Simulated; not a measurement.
# Lattice dynamics of CrCuO2 (R-3m)

Aim: the vibrations of CrCuO2 (R-3m), their spectra, and whether the structure is stable.

Main program and level: unnamed code; DFT PBEsol+U, scalar-relativistic, plane waves, PAW.

## (1) The starting structure

It takes space group R-3m (No. 166, trigonal). The conventional cell has a = 2.973 Å, b = 2.973 Å, c = 17.100 Å, α = 90.00°, β = 90.00°, γ = 120.00°. Cr has 6 O at 1.99 Å nearest. Nearest to Cu lie 2 O at 1.85 Å. Nearest to O lie 1 Cu at 1.85 Å and 3 Cr at 1.99 Å. Farther neighbours and most contacts between anions are not listed.

Coordinates:

```cif
data_structure
_symmetry_space_group_name_H-M 'P 1'
_symmetry_Int_Tables_number 1
_cell_length_a 5.9529
_cell_length_b 5.9529
_cell_length_c 5.9529
_cell_angle_alpha 28.925
_cell_angle_beta 28.925
_cell_angle_gamma 28.925
_cell_volume 43.64
loop_
_atom_site_label
_atom_site_type_symbol
_atom_site_fract_x
_atom_site_fract_y
_atom_site_fract_z
_atom_site_occupancy
Cr1 Cr 0.50000 0.50000 0.50000 1
Cu2 Cu 0.00000 0.00000 0.00000 1
O3 O 0.10792 0.10792 0.10792 1
O4 O 0.89208 0.89208 0.89208 1
```

## (2) Relaxation

Harmonic phonons are second derivatives at a point where the forces vanish, and they are wanted at zero stress, so atoms and cell are relaxed first.

The input, input.yaml:

```yaml
crystal:
  lattice:
    - [1.4867, 0.8583466452, 5.7]
    - [-1.4867, 0.8583466452, 5.7]
    - [0.0, -1.7166932904, 5.7]
  atoms:
    - { symbol: Cr, position: [0.5, 0.5, 0.5], spin: 2.73 }
    - { symbol: Cu, position: [0.0, 0.0, 0.0] }
    - { symbol: O, position: [0.10792, 0.10792, 0.10792] }
    - { symbol: O, position: [0.89208, 0.89208, 0.89208] }
kpoints:
  mp_grid: { grid: [9, 9, 9] }
hamiltonian:
  xc: pbesol
  hubbard:
    sites:
      - { species: Cr, l: d, u_eff: 3.7 }
      - { species: Cu, l: d, u_eff: 4.0 }
scf:
  occupations: { method: gaussian, width: 0.02 }
output:
  forces: true
  stress: true
  eigenvalues: true
  populations: true
  write_density: true
  write_potential: true
  elf: true
  volumetric_format: npy
magnetization:
  spin_polarized: true
relax:
  adjacent_minimum: "off"
  f_tol: 0.005
  max_steps: 80
  cell: { stress_tol: 0.05 }
```

Run with:

```console
dft run input.yaml --threads 4 --pin off --max-ram 7168MiB --backend cpu --events-out ev --progress --plain --runs-dir out
```

Numbers of over 12 decimals in the logs are rounded to 6 here.

Output:

```text
basis.fft_grid_basis auto: the FFT boxes are laid along the combinations [[1, -1, 0], [0, 1, 0], [0, -1, 1]] of the cell's own vectors, 2.973, 5.953 and 2.973 Å long. The dense box has 20×40×20 points. Along the cell's own vectors, as sized, it would have 40×40×40, 4.00 times as many. Of the 12 symmetry operations that the crystal satisfies within crystal.symmetry.tolerance (time reversal apart; of a slab, those that [...]
Cr: projections on atomic orbitals take those of the free atom [Ne] 3s2 3p6 3d5 4s1, of charge +0.00 (hamiltonian.pseudopotentials.projection_atoms); the dataset's partial waves leave at most 7.0e-7 of an orbital's norm unspanned inside its sphere
Cu: projections on atomic orbitals take those of the free atom [Ne] 3s2 3p6 3d10 4s1, of charge +0.00 (hamiltonian.pseudopotentials.projection_atoms); the dataset's partial waves leave at most 2.0e-6 of an orbital's norm unspanned inside its sphere
O: projections on atomic orbitals take those of the free atom [He] 2s2 2p4, of charge +0.00 (hamiltonian.pseudopotentials.projection_atoms); the dataset's partial waves leave at most 1.9e-8 of an orbital's norm unspanned inside its sphere
Engine: dft, aarch64-unknown-linux-gnu
Pseudopotentials: kind: paw
Pseudopotential: Cr, paw, valence charge 14, recommended cutoff 420 eV (normal), Cr.paw
Pseudopotential: Cu, paw, valence charge 19, recommended cutoff 420 eV (normal), Cu.paw
Pseudopotential: O, paw, valence charge 6, recommended cutoff 420 eV (normal), O.paw
Functional definition: PBEsol
  exchange = pbesol_x
  correlation = pbesol_c
Crystal: 4 atoms, lattice volume = 43.643 Å³
Basis set: ecut = 420 eV, 817 PW (Γ), FFT grids on a1−a2, a2, −a2+a3, exchange–correlation on 40×80×40 points (8 copies of the dense FFT grid, shifted against one another)
Bands: 29, of which v1, the nominal top of the filled ones, is band 23 counted from 1 (22 counted from 0)
Symmetry: 12 space group operations
Space group: R-3m (ITA 166), of the structure as read, at distance tolerance 3.5e-5 Å
Magnetic group: BNS 166.97 (UNI 1327), of the structure as read, at distance tolerance 3.5e-5 Å
k-points: 85 of 729
Non-local potential: Cr, projectors of the file, l = 0: 3, l = 1: 2, l = 2: 3, l = 3: 1
Non-local potential: Cu, projectors of the file, l = 0: 3, l = 1: 2, l = 2: 3, l = 3: 1
Non-local potential: O, projectors of the file, l = 0: 2, l = 1: 2, l = 2: 1
PAW form: soft (Blöchl's): semilocal exchange-correlation on the pseudo side does not see the compensation charge
PAW frozen core: Cr, regenerated for the run's functional, and the local potential with it (the file was generated under x = pbe(κ = 0.804, μ = 0.219515), c = pbe(β = 0.066725))
PAW frozen core: Cu, regenerated for the run's functional, and the local potential with it (the file was generated under x = pbe(κ = 0.804, μ = 0.219515), c = pbe(β = 0.066725))
PAW frozen core: O, regenerated for the run's functional, and the local potential with it (the file was generated under x = pbe(κ = 0.804, μ = 0.219515), c = pbe(β = 0.066725))
PAW one-centre angular grid: Cr, 590 points (default); XC on 64 Gauss nodes
PAW one-centre angular grid: Cu, 590 points (default); XC on 64 Gauss nodes
PAW one-centre angular grid: O, 110 points (default); XC on 64 Gauss nodes
Initial density: superposition of atomic densities (chi_scale 0.1, normalization cell, long waves kept (reshape's long-wave potential 0.32 eV rms))
Starting moments: Σ|m| = 2.73 μB on 1 of 4 sites
Initial wavefunctions: pseudopotential atomic-orbital guess
Functional: x = pbesol(κ = 0.804, μ = 0.123457), c = pbesol(β = 0.046)
SCF iter   1: F=—  HF=-11056.318198 eV  |F-HF|=—  |Δ(HF+E_count)|=         —  Δρ=5.89e-2 (↑4.84e-2 ↓5.89e-2)  dr2=1.88e0  dr2_m=7.04e-1  M=3.000 μB ∫|m|=3.327 μB  β_m=1.00  ethr=3.10e-3  ⟨swp⟩=4.9  Hψ=16867  notcnv=0
preconditioner: auto → none  [insulator: Δε(μ)=0.353 eV  Ē_g=11.351 eV  σ=0.020 eV  W_gap=1.00  n_scr=16 (ndim 8)  ℏωp=30.3 eV  f_vac=0.000  D(μ)=0.00/eV (n_scr^D=0)  ε∞_Penn≈8.1]
SCF iter   2: F=—  HF=-11056.814900 eV  |F-HF|=—  |Δ(HF+E_count)|=   4.97e-1  Δρ=3.29e-2 (↑3.29e-2 ↓2.34e-2)  dr2=5.65e-1  dr2_m=4.08e-2  M=3.000 μB ∫|m|=3.447 μB  β_m=1.00  ethr=3.10e-3  ⟨swp⟩=2.3  Hψ=9177  notcnv=0  defer=218
SCF iter   3: F=—  HF=-11057.097282 eV  |F-HF|=—  |Δ(HF+E_count)|=   2.82e-1  Δρ=1.60e-2 (↑1.60e-2 ↓1.27e-2)  dr2=1.36e-1  dr2_m=4.70e-3  M=3.000 μB ∫|m|=3.368 μB  β_m=0.30  ethr=1.26e-3  ⟨swp⟩=2.0  Hψ=8402  notcnv=0  defer=207
SCF iter   4: F=—  HF=-11057.354293 eV  |F-HF|=—  |Δ(HF+E_count)|=   2.57e-1  Δρ=6.80e-3 (↑6.40e-3 ↓6.80e-3)  dr2=3.03e-2  dr2_m=1.27e-3  M=3.000 μB ∫|m|=3.369 μB  β_m=1.00  ethr=3.03e-4  ⟨swp⟩=2.2  Hψ=8093  notcnv=0  defer=207
SCF iter   5: F=—  HF=-11057.464220 eV  |F-HF|=—  |Δ(HF+E_count)|=   1.10e-1  Δρ=3.30e-3 (↑3.30e-3 ↓3.20e-3)  dr2=9.08e-3  dr2_m=5.77e-4  M=3.000 μB ∫|m|=3.336 μB  β_m=0.30  ethr=6.74e-5  ⟨swp⟩=2.2  Hψ=8573  notcnv=0  defer=211
SCF iter   6: F=—  HF=-11057.521986 eV  |F-HF|=—  |Δ(HF+E_count)|=   5.78e-2  Δρ=2.88e-3 (↑2.88e-3 ↓2.28e-3)  dr2=5.30e-3  dr2_m=9.03e-4  M=3.000 μB ∫|m|=3.316 μB  β_m=0.30  ethr=2.02e-5  ⟨swp⟩=2.0  Hψ=5574  notcnv=0  defer=211
SCF iter   7: F=—  HF=-11057.553756 eV  |F-HF|=—  |Δ(HF+E_count)|=   3.18e-2  Δρ=3.08e-3 (↑1.53e-3 ↓3.08e-3)  dr2=9.43e-3  dr2_m=4.24e-4  M=3.000 μB ∫|m|=3.308 μB  β_m=1.00  ethr=1.18e-5  ⟨swp⟩=2.0  Hψ=8333  notcnv=0  defer=211
SCF iter   8: F=—  HF=-11057.568222 eV  |F-HF|=—  |Δ(HF+E_count)|=   1.45e-2  Δρ=1.28e-3 (↑1.28e-3 ↓5.63e-4)  dr2=3.50e-4  dr2_m=2.99e-4  M=3.000 μB ∫|m|=3.283 μB  β_m=0.30  ethr=1.18e-5  ⟨swp⟩=2.1  Hψ=8486  notcnv=0  defer=211
SCF iter   9: F=—  HF=-11057.577501 eV  |F-HF|=—  |Δ(HF+E_count)|=   9.28e-3  Δρ=1.38e-3 (↑1.38e-3 ↓5.81e-4)  dr2=3.71e-4  dr2_m=3.67e-4  M=3.000 μB ∫|m|=3.272 μB  β_m=0.30  ethr=7.78e-7  ⟨swp⟩=2.0  Hψ=7281  notcnv=0  defer=211
SCF iter  10: F=—  HF=-11057.582760 eV  |F-HF|=—  |Δ(HF+E_count)|=   5.26e-3  Δρ=1.57e-3 (↑5.18e-4 ↓1.57e-3)  dr2=1.56e-3  dr2_m=2.06e-4  M=3.000 μB ∫|m|=3.267 μB  β_m=0.30  ethr=7.78e-7  ⟨swp⟩=2.0  Hψ=9252  notcnv=0  defer=211
SCF iter  11: F=—  HF=-11057.585215 eV  |F-HF|=—  |Δ(HF+E_count)|=   2.46e-3  Δρ=1.33e-3 (↑1.33e-3 ↓5.69e-4)  dr2=3.03e-4  dr2_m=3.56e-4  M=3.000 μB ∫|m|=3.256 μB  β_m=0.30  ethr=7.78e-7  ⟨swp⟩=2.1  Hψ=8941  notcnv=0  defer=211
SCF iter  12: F=—  HF=-11057.586821 eV  |F-HF|=—  |Δ(HF+E_count)|=   1.61e-3  Δρ=1.12e-3 (↑1.12e-3 ↓5.84e-4)  dr2=1.54e-4  dr2_m=2.90e-4  M=3.000 μB ∫|m|=3.250 μB  β_m=0.30  ethr=6.73e-7  ⟨swp⟩=1.6  Hψ=5107  notcnv=0  defer=211
[...]
SCF iter   5: F=—  HF=-11057.590625 eV  |F-HF|=—  |Δ(HF+E_count)|=   5.97e-7  Δρ=2.17e-5 (↑2.17e-5 ↓1.60e-5)  dr2=2.44e-7  dr2_m=5.70e-8  M=3.000 μB ∫|m|=3.227 μB  β_m=0.44  ethr=4.01e-9  ⟨swp⟩=2.0  Hψ=7259  notcnv=0
SCF iter   6: F=-11057.590626 eV  HF=-11057.590626 eV  |F-HF|=3.00e-8  |Δ(HF+E_count)|=   1.52e-7  Δρ=1.34e-5 (↑1.34e-5 ↓7.32e-6)  dr2=8.16e-8  dr2_m=2.19e-8  M=3.000 μB ∫|m|=3.227 μB  ethr=2.97e-10  ⟨swp⟩=8.0  Hψ=29247  notcnv=0
SCF 3 converged in 6 iterations: F = -11057.590626 eV  dr2 = 8.16e-8
relax step   3: F+E_penalty+E_count = -11057.59062553 eV  Δ(F+E_penalty+E_count) = +1.636e-4 eV  max|allowed force component| = 5.116e-3 eV/Å  Δτ_max = 0.0017 Å  P = +0.037 GPa  Ω = 43.935 Å³  energy of the carried Pulay correction = -1.221e-3 eV  (6 SCF iters, dr2 threshold 1.34e-7 eV, accepted)
[...]
relax step   4: F+E_penalty+E_count = -11057.59060260 eV  Δ(F+E_penalty+E_count) = +2.293e-5 eV  max|allowed force component| = 2.292e-3 eV/Å  Δτ_max = 0.0001 Å  P = +0.008 GPa  Ω = 43.941 Å³  energy of the carried Pulay correction = -1.246e-3 eV  (4 SCF iters, dr2 threshold 2.32e-8 eV, accepted)
[...]
relax step   5: F+E_penalty+E_count = -11057.59199796 eV  Δ(F+E_penalty+E_count) = -1.395e-3 eV  max|allowed force component| = 2.319e-3 eV/Å  Δτ_max = 0.0000 Å  P = +0.063 GPa  Ω = 43.941 Å³  stress off target by 9.28e-2 GPa  SCF on the basis re-selected at this cell (its energy is not comparable with the rows above)  (8 SCF iters)
[...]
relax step   6: F+E_penalty+E_count = -11057.59191709 eV  Δ(F+E_penalty+E_count) = +8.087e-5 eV  max|allowed force component| = 1.971e-3 eV/Å  Δτ_max = 0.0004 Å  P = +0.011 GPa  Ω = 43.962 Å³  energy of the carried Pulay correction = -9.068e-5 eV  (5 SCF iters, dr2 threshold 2.15e-8 eV, accepted)
iter 1 solved again at ethr=4.84e-8 eV; its pass at ethr=3.10e-3 eV (dr2=2.18e-5 eV) is discarded
SCF iter   1: F=—  HF=-11057.591988 eV  |F-HF|=—  |Δ(HF+E_count)|=         —  Δρ=6.64e-6 (↑6.64e-6 ↓5.14e-6)  dr2=2.00e-8  dr2_m=5.60e-9  M=3.000 μB ∫|m|=3.228 μB  β_m=0.30  ethr=4.84e-8  ⟨swp⟩=3.0  Hψ=31195  notcnv=0
preconditioner: auto → none  [insulator: Δε(μ)=1.941 eV  Ē_g=11.060 eV  σ=0.020 eV  W_gap=1.00  n_scr=16 (ndim 8)  ℏωp=30.2 eV  f_vac=0.012  D(μ)=0.00/eV (n_scr^D=0)  ε∞_Penn≈8.4]
SCF iter   2: F=—  HF=-11057.591989 eV  |F-HF|=—  |Δ(HF+E_count)|=   1.26e-6  Δρ=5.21e-6 (↑5.21e-6 ↓2.35e-6)  dr2=3.50e-9  dr2_m=4.30e-9  M=3.000 μB ∫|m|=3.228 μB  β_m=0.38  ethr=4.46e-11  ⟨swp⟩=2.0  Hψ=8641  notcnv=0
SCF iter   3: F=—  HF=-11057.591989 eV  |F-HF|=—  |Δ(HF+E_count)|=   6.35e-9  Δρ=3.61e-6 (↑3.61e-6 ↓2.26e-6)  dr2=1.77e-9  dr2_m=2.39e-9  M=3.000 μB ∫|m|=3.228 μB  β_m=0.69  ethr=7.78e-12  ⟨swp⟩=2.0  Hψ=7639  notcnv=0
SCF iter   4: F=—  HF=-11057.591989 eV  |F-HF|=—  |Δ(HF+E_count)|=   1.10e-8  Δρ=1.88e-6 (↑1.88e-6 ↓1.63e-6)  dr2=5.62e-9  dr2_m=3.80e-11  M=3.000 μB ∫|m|=3.228 μB  β_m=0.54  ethr=3.93e-12  ⟨swp⟩=2.0  Hψ=8585  notcnv=0
SCF iter   5: F=—  HF=-11057.591989 eV  |F-HF|=—  |Δ(HF+E_count)|=   1.13e-9  Δρ=8.29e-7 (↑8.29e-7 ↓6.24e-7)  dr2=6.74e-10  dr2_m=1.28e-11  M=3.000 μB ∫|m|=3.228 μB  β_m=0.48  ethr=3.93e-12  ⟨swp⟩=2.3  Hψ=7664  notcnv=0
SCF iter   6: F=—  HF=-11057.591989 eV  |F-HF|=—  |Δ(HF+E_count)|=  6.73e-11  Δρ=3.52e-7 (↑3.29e-7 ↓3.52e-7)  dr2=9.43e-11  dr2_m=2.24e-12  M=3.000 μB ∫|m|=3.228 μB  β_m=0.47  ethr=1.50e-12  ⟨swp⟩=2.0  Hψ=6714  notcnv=0
SCF iter   7: F=-11057.591989 eV  HF=-11057.591989 eV  |F-HF|=1.82e-12  |Δ(HF+E_count)|=  1.27e-11  Δρ=1.14e-7 (↑1.07e-7 ↓1.14e-7)  dr2=7.76e-12  dr2_m=4.12e-13  M=3.000 μB ∫|m|=3.228 μB  ethr=1.00e-12  ⟨swp⟩=5.0  Hψ=17859  notcnv=0
SCF 7 converged in 7 iterations: F = -11057.591989 eV  dr2 = 7.76e-12
relax step   7: F+E_penalty+E_count = -11057.59198891 eV  Δ(F+E_penalty+E_count) = -7.181e-5 eV  max|allowed force component| = 1.868e-3 eV/Å  Δτ_max = 0.0000 Å  P = +0.013 GPa  Ω = 43.962 Å³  stress off target by 1.87e-2 GPa  SCF on the basis re-selected at this cell (its energy is not comparable with the rows above)  (7 SCF iters)
basis re-selected at this cell: Δ(F+E_penalty+E_count) = -7.181e-5 eV, ΔP = +0.002 GPa vs the last step (what re-selecting the basis moved, of the pressure what is left beyond the Pulay correction that the steps carried, after the strain that the cell walked since its last selection, with what the two solves' SCF thresholds leave and, on support functions, any second-order correction that the steps lacked; it is no m [...]
SCF converged after 7 iterations
Magnetization: 3.0000 μB (24.0000 up, 21.0000 down)
Absolute magnetization: 3.2285 μB (∫|ρ↑−ρ↓|, with the PAW one-centre terms)
Spin contamination: 0.0364 ħ² per cell (⟨S²⟩ above its minimum at these occupations)
Per-site moments (μB) at R_I (Å): [(2.489531, 0.821109), (-0.00477148, 0.762143), (-0.043396, 0.762143), (-0.043396, 0.762143)]
Free energy (F): -11057.591989 eV
Harris-Foulkes:  -11057.591989 eV  (|F-HF|=1.82e-12)
Internal energy: -11057.591989 eV  (E = F + TS)
E sigma→0 (E₀):  -11057.591989 eV
Fermi energy:    11.656487 eV
--- Per-component energies (eV) ---
  E_band       = -694.175962
  E_kinetic    = 989.463773
  E_local      = -6933.914498  (includes V_loc(G=0)·N_el)
  E_nonlocal   = 579.871904
  E_hartree    = 2970.260828
  E_xc         = -369.840827
  E_vxc        = -475.341607  (∫ρ·V_xc dr)
  E_hubbard    = 2.441217  (on-site DFT+U / exact-exchange correction)
  E_vhub       = -22.605090  (the Hubbard potential's part of the band-sum identity)
  E_paw        = -3106.153052  (= ΣΔE_a)
  E_vpaw       = -772.177506  (= ΣTr[D̂ρ^β])
  E_aug_tail   = 0.005538  (compensation charges beyond the density's cutoff)
  E_ewald      = -5190.163651
  E_core_change = 0.436778  (= ΣΔE_core)
  E_smearing   = -0.000000  (= −TS)
  E_closure    = -0.000000  (closes the sum)
  Σ components = -11057.591989   (vs F -11057.591989, Δ=0.00e0)
--- Forces (eV/Å), atoms counted from 1 ---
  atom   1  Cr     0.00000000     0.00000000     0.00000000
  atom   2  Cu     0.00000000    -0.00000000     0.00000000
  atom   3  O     -0.00000000    -0.00000000    -0.00186766
  atom   4  O      0.00000000     0.00000000     0.00186766
  max |Σ_I F_I| component: 9.25e-18 eV/Å
--- Stress (GPa, compression-positive) ---
        0.018657       0.000000       0.000000
        0.000000       0.018657      -0.000000
        0.000000      -0.000000       0.001267
  P = ⅓ Tr σ = 0.0129 GPa (0.129 kbar)
--- Band table (eV; the first three rows and the last of 170) ---
  k-point 0 ↑: bands = [... 19 lower, 8.8510, 8.8510, 8.8985, 8.8985, 9.3790, 13.4942, 14.4914, 14.4914, ... 2 higher]
  k-point 1 ↑: bands = [... 19 lower, 8.3697, 8.5484, 9.2330, 9.4419, 9.4726, 13.6807, 14.1892, 14.4226, ... 2 higher]
  k-point 2 ↑: bands = [... 19 lower, 8.3096, 8.7277, 9.4178, 9.6152, 9.8176, 13.5794, 14.1863, 14.2942, ... 2 higher]
  k-point 84 ↓: bands = [... 19 lower, 9.5593, 9.7108, 14.2829, 14.6980, 14.7335, 15.2763, 16.0771, 16.2139, ... 2 higher]
Occupation matrices written to <dir>
--- Relaxed structure (5 steps of the walk, 5 accepted, 2 SCFs on fresh bases) ---
  F+E_penalty+E_count = -11057.59198891 eV   max|allowed force component| = 1.868e-3 eV/Å   (the final SCF, on the basis selected at the relaxed cell)
  cell:  # Å, volume = 43.9620 Å³
    - [1.495175, 0.863240, 5.676780]
    - [-1.495175, 0.863240, 5.676780]
    - [0, -1.726480, 5.676780]
  atoms:
    - { symbol: Cr, position: [0.5, 0.5, 0.5] }
    - { symbol: Cu, position: [0, 0, 0] }
    - { symbol: O, position: [0.108490, 0.108490, 0.108490] }
    - { symbol: O, position: [0.891510, 0.891510, 0.891510] }
--- Löwdin populations: 4 sites ---
  site symbol       q [e]    m [muB]
     0     Cr     12.7375     2.9998
     1     Cu     18.4619     0.0300
     2      O      6.8068    -0.0371
     3      O      6.8068    -0.0371
  spilling = 0.004154 (of n_electrons = 45.000000)
```

Run time: 76 s. Hardware: 4 threads of Arm Neoverse N1, shared host; peak memory 0.62 GiB.

Step by step:

```tsv
step	energy less that of the first step (eV)	largest force component (eV/Å)	pressure (GPa)	volume (Å³)
1	0.0000	0.1291	0.65	43.64
2	-0.0018	0.0279	0.20	43.87
3	-0.0016	0.0051	0.04	43.94
4	-0.0016	0.0023	0.01	43.94
5*	-0.0030	0.0023	0.06	43.94
6	-0.0029	0.0020	0.01	43.96
7*	-0.0030	0.0019	0.01	43.96
```

Relaxation steps marked * repeat the geometry before them on a plane-wave basis chosen anew for their cell, so energy and pressure can jump there.

Forces are held to the 12 operations that the run works with; a distortion that breaks them can't arise in this run.

```tsv
conventional cell, symmetrised	before	after	change
a (Å)	2.973	2.990	+0.6 %
b (Å)	2.973	2.990	+0.6 %
c (Å)	17.100	17.030	-0.4 %
volume (Å³/atom)	10.91	10.99	+0.7 %
```

Final coordinates:

```cif
data_structure
_symmetry_space_group_name_H-M 'P 1'
_symmetry_Int_Tables_number 1
_cell_length_a 5.9335
_cell_length_b 5.9335
_cell_length_c 5.9335
_cell_angle_alpha 29.190
_cell_angle_beta 29.190
_cell_angle_gamma 29.190
_cell_volume 43.96
loop_
_atom_site_label
_atom_site_type_symbol
_atom_site_fract_x
_atom_site_fract_y
_atom_site_fract_z
_atom_site_occupancy
Cr1 Cr 0.50000 0.50000 0.50000 1
Cu2 Cu 0.00000 0.00000 0.00000 1
O3 O 0.10849 0.10849 0.10849 1
O4 O 0.89151 0.89151 0.89151 1
```

This step gave:

```yaml
magnetization: 3.000 μB
absolute_magnetization: 3.228 μB
site_moments: 2.490, -0.004771, -0.04340, -0.04340 μB
pressure: 0.01286 GPa
gap_on_the_k_mesh: 1.941 eV
volume_per_atom: 10.99 Å³
gap_by_spin: 1.941, 2.783 eV
direct_gap_on_mesh: 2.627 eV
```

Spin density in the ac plane of the conventional cell at fractional y = 0.000, with atoms of Cr and Cu and O within 0.2 Å of it.

Values in e/Å³, 24 rows by 14 columns, each cell a mean:
```
 0.0  0.0  0.0  0.0  0.0  0.0  0.0  0.0  0.0  0.0  0.0  0.0  0.0  0.0
 0.0  0.0  0.0  0.0  0.0  0.0  0.0  0.0  0.0  0.0  0.0  0.0  0.0  0.0
-0.1 -0.1  0.0  0.0  0.0  0.0  0.0  0.0  0.0  0.0  0.0  0.0  0.0 -0.1
 0.0  0.0  0.0  0.0  0.1  0.1  0.2  0.2  0.2  0.1  0.1  0.0  0.0  0.0
 0.0  0.0  0.0  0.0  0.1  0.1  0.1  0.1  0.1  0.1  0.1  0.0  0.0  0.0
 0.0  0.0  0.0  0.0  0.0  0.0  0.0  0.0  0.0  0.0  0.0  0.0  0.0  0.0
 0.0  0.0  0.0  0.0  0.0  0.0  0.0  0.0  0.0  0.0  0.0  0.0  0.0  0.0
 0.0  0.0  0.0  0.0  0.0  0.0  0.0  0.0  0.0  0.0  0.0  0.0  0.0  0.0
 0.0  0.0  0.0  0.0  0.0  0.0  0.0  0.0  0.0  0.0  0.0  0.0  0.0  0.0
 0.0  0.0  0.0  0.0  0.0  0.0  0.0  0.0  0.0  0.0  0.0  0.0  0.0  0.0
 0.3  0.3  0.1  0.1  0.0  0.0  0.0  0.0  0.0  0.0  0.0  0.1  0.2  0.3
 3.1  2.3  1.2  0.5  0.2  0.1  0.0  0.0  0.0  0.1  0.2  0.6  1.4  2.5
 2.2  1.6  0.8  0.3  0.1  0.0  0.0  0.0  0.0  0.1  0.2  0.4  0.9  1.8
 0.2  0.1  0.1  0.0  0.0  0.0  0.0  0.0  0.0  0.0  0.0  0.0  0.1  0.1
 0.0  0.0  0.0  0.0  0.0  0.0  0.0  0.0  0.0  0.0  0.0  0.0  0.0  0.0
 0.0  0.0  0.0  0.0  0.0  0.0  0.0  0.0  0.0  0.0  0.0  0.0  0.0  0.0
 0.0  0.0  0.0  0.0  0.0  0.0  0.0  0.0  0.0  0.0  0.0  0.0  0.0  0.0
 0.0  0.0  0.0  0.0  0.0  0.0  0.0  0.0  0.0  0.0  0.0  0.0  0.0  0.0
 0.0  0.0  0.0  0.0  0.0  0.0  0.0  0.0  0.0  0.0  0.0  0.0  0.0  0.0
 0.0  0.0  0.0  0.0  0.1  0.1  0.1  0.1  0.1  0.1  0.1  0.0  0.0  0.0
 0.0  0.0  0.0  0.0  0.0  0.1  0.2  0.2  0.2  0.1  0.0  0.0  0.0  0.0
 0.0  0.0  0.0  0.0  0.0  0.0  0.0  0.0  0.0  0.0  0.0  0.0  0.0  0.0
 0.0  0.0  0.0  0.0  0.0  0.0  0.0  0.0  0.0  0.0  0.0  0.0  0.0  0.0
 0.0  0.0  0.0  0.0  0.0  0.0  0.0  0.0  0.0  0.0  0.0  0.0  0.0  0.0
```
Columns run along a (3.0 Å), rows up along c (17.0 Å), edges of the conventional cell, whose origin can differ from the input's. Atoms in or near the plane, at fractional coordinates: Cr at (0.00, 0.50), Cu at (0.00, 0.00), O at (0.00, 0.11), O at (0.00, 0.89).

[end of part 1 of 2]

[Logs are printed without paths, hosts, clocks, repeated set-up lines and the standing remarks that a program may print on its own settings, such as how far it seeks lower states.]

[Hosts, paths, dates, database ids (printed as entryN), source tags and the programs' standing remarks are cut or masked in the printed files.]
